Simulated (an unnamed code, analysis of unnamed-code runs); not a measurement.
Entries from a set of simulations; values are calculated unless marked as measured.

## YScO3 (Pnma), nudged elastic band: V_O hop (3.0 Å) (q = +2)

The cell holds 39 atoms: 8 Y, 8 Sc and 23 O. Its edges and angles: a = 9.434 Å, b = 7.769 Å, c = 9.607 Å, α = 64.8°, β = 48.2°, γ = 67.1°. It derives from YScO3 (space group Pnma). Nearest the centre at fractional (0.530, 0.190, 0.879): O35 at 1.45 Å, Sc16 at 1.51 Å, Y8 at 2.13 Å, O23 at 2.33 Å, O28 at 2.44 Å, O30 at 2.49 Å, O19 at 2.97 Å, Sc12 at 3.13 Å. The cell carries charge +2.

```yaml
method: plane-wave PAW DFT, LDA; relaxation of all atoms of a defect supercell at fixed charge in a uniform background (and 2 further levels or steps)
program: unnamed code
settings_of_one_run: cutoff 420 eV, 1×1×1 k-mesh, hop length ideal 3.00448 Å
cost: 4 runs, 11 min in all on 4 threads of Arm Neoverse V2, shared host (the runs of this entry)
notes: The cell carries charge +2 in a uniform background. One k-point samples the zone, so gaps and level spacings can miss the band edges.
barrier_forward: 1.71 eV
barrier_backward: 1.54 eV
end_less_start: 0.16 eV
hop_length: 2.78 Å
band_iterations_as_the_log_counts_them: 24
```

The top of the band lies 1.71 eV above the start and 1.54 eV above the end. With an assumed prefactor of 1e13 per second it gives one hop a second along this one path at about 660 K; whether such hops link up through the crystal wasn't checked.

### Migration in YScO3 (Pnma): V_O hop (3.0 Å), charge 0

The cell holds 39 atoms: 8 Y, 8 Sc and 23 O. Cell: a = 9.434 Å, b = 7.769 Å, c = 9.607 Å, α = 64.8°, β = 48.2°, γ = 67.1°. It derives from YScO3 (space group Pnma). Nearest the centre at fractional (0.530, 0.190, 0.879): Sc16 at 1.43 Å, O35 at 1.50 Å, Y8 at 2.03 Å, O23 at 2.43 Å, O30 at 2.55 Å, O28 at 2.57 Å, Sc12 at 2.95 Å, O19 at 2.98 Å.

```yaml
method: plane-wave PAW DFT, LDA; relaxation of all atoms of a defect supercell (and 2 further levels or steps)
program: unnamed code
settings_of_one_run: cutoff 420 eV, 1×1×1 k-mesh, hop length ideal 3.00448 Å
cost: 4 runs, 10 min in all on 4 threads of Arm Neoverse V2, shared host (the runs of this entry)
notes: One k-point samples the zone, so gaps and level spacings can miss the band edges.
barrier_forward: 2.69 eV
barrier_backward: 2.71 eV
end_less_start: -0.02 eV
hop_length: 2.96 Å
band_iterations_as_the_log_counts_them: 21
```

The top of the band lies 2.69 eV above the start and 2.71 eV above the end. With an assumed prefactor of 1e13 per second it gives one hop a second along this one path at about 1040 K; whether such hops link up through the crystal wasn't checked.

[Logs are printed without paths, hosts, clocks, repeated set-up lines and the standing remarks that a program may print on its own settings, such as how far it seeks lower states.]

[Hosts, paths, dates, database ids (printed as entryN), source tags and the programs' standing remarks are cut or masked in the printed files.]
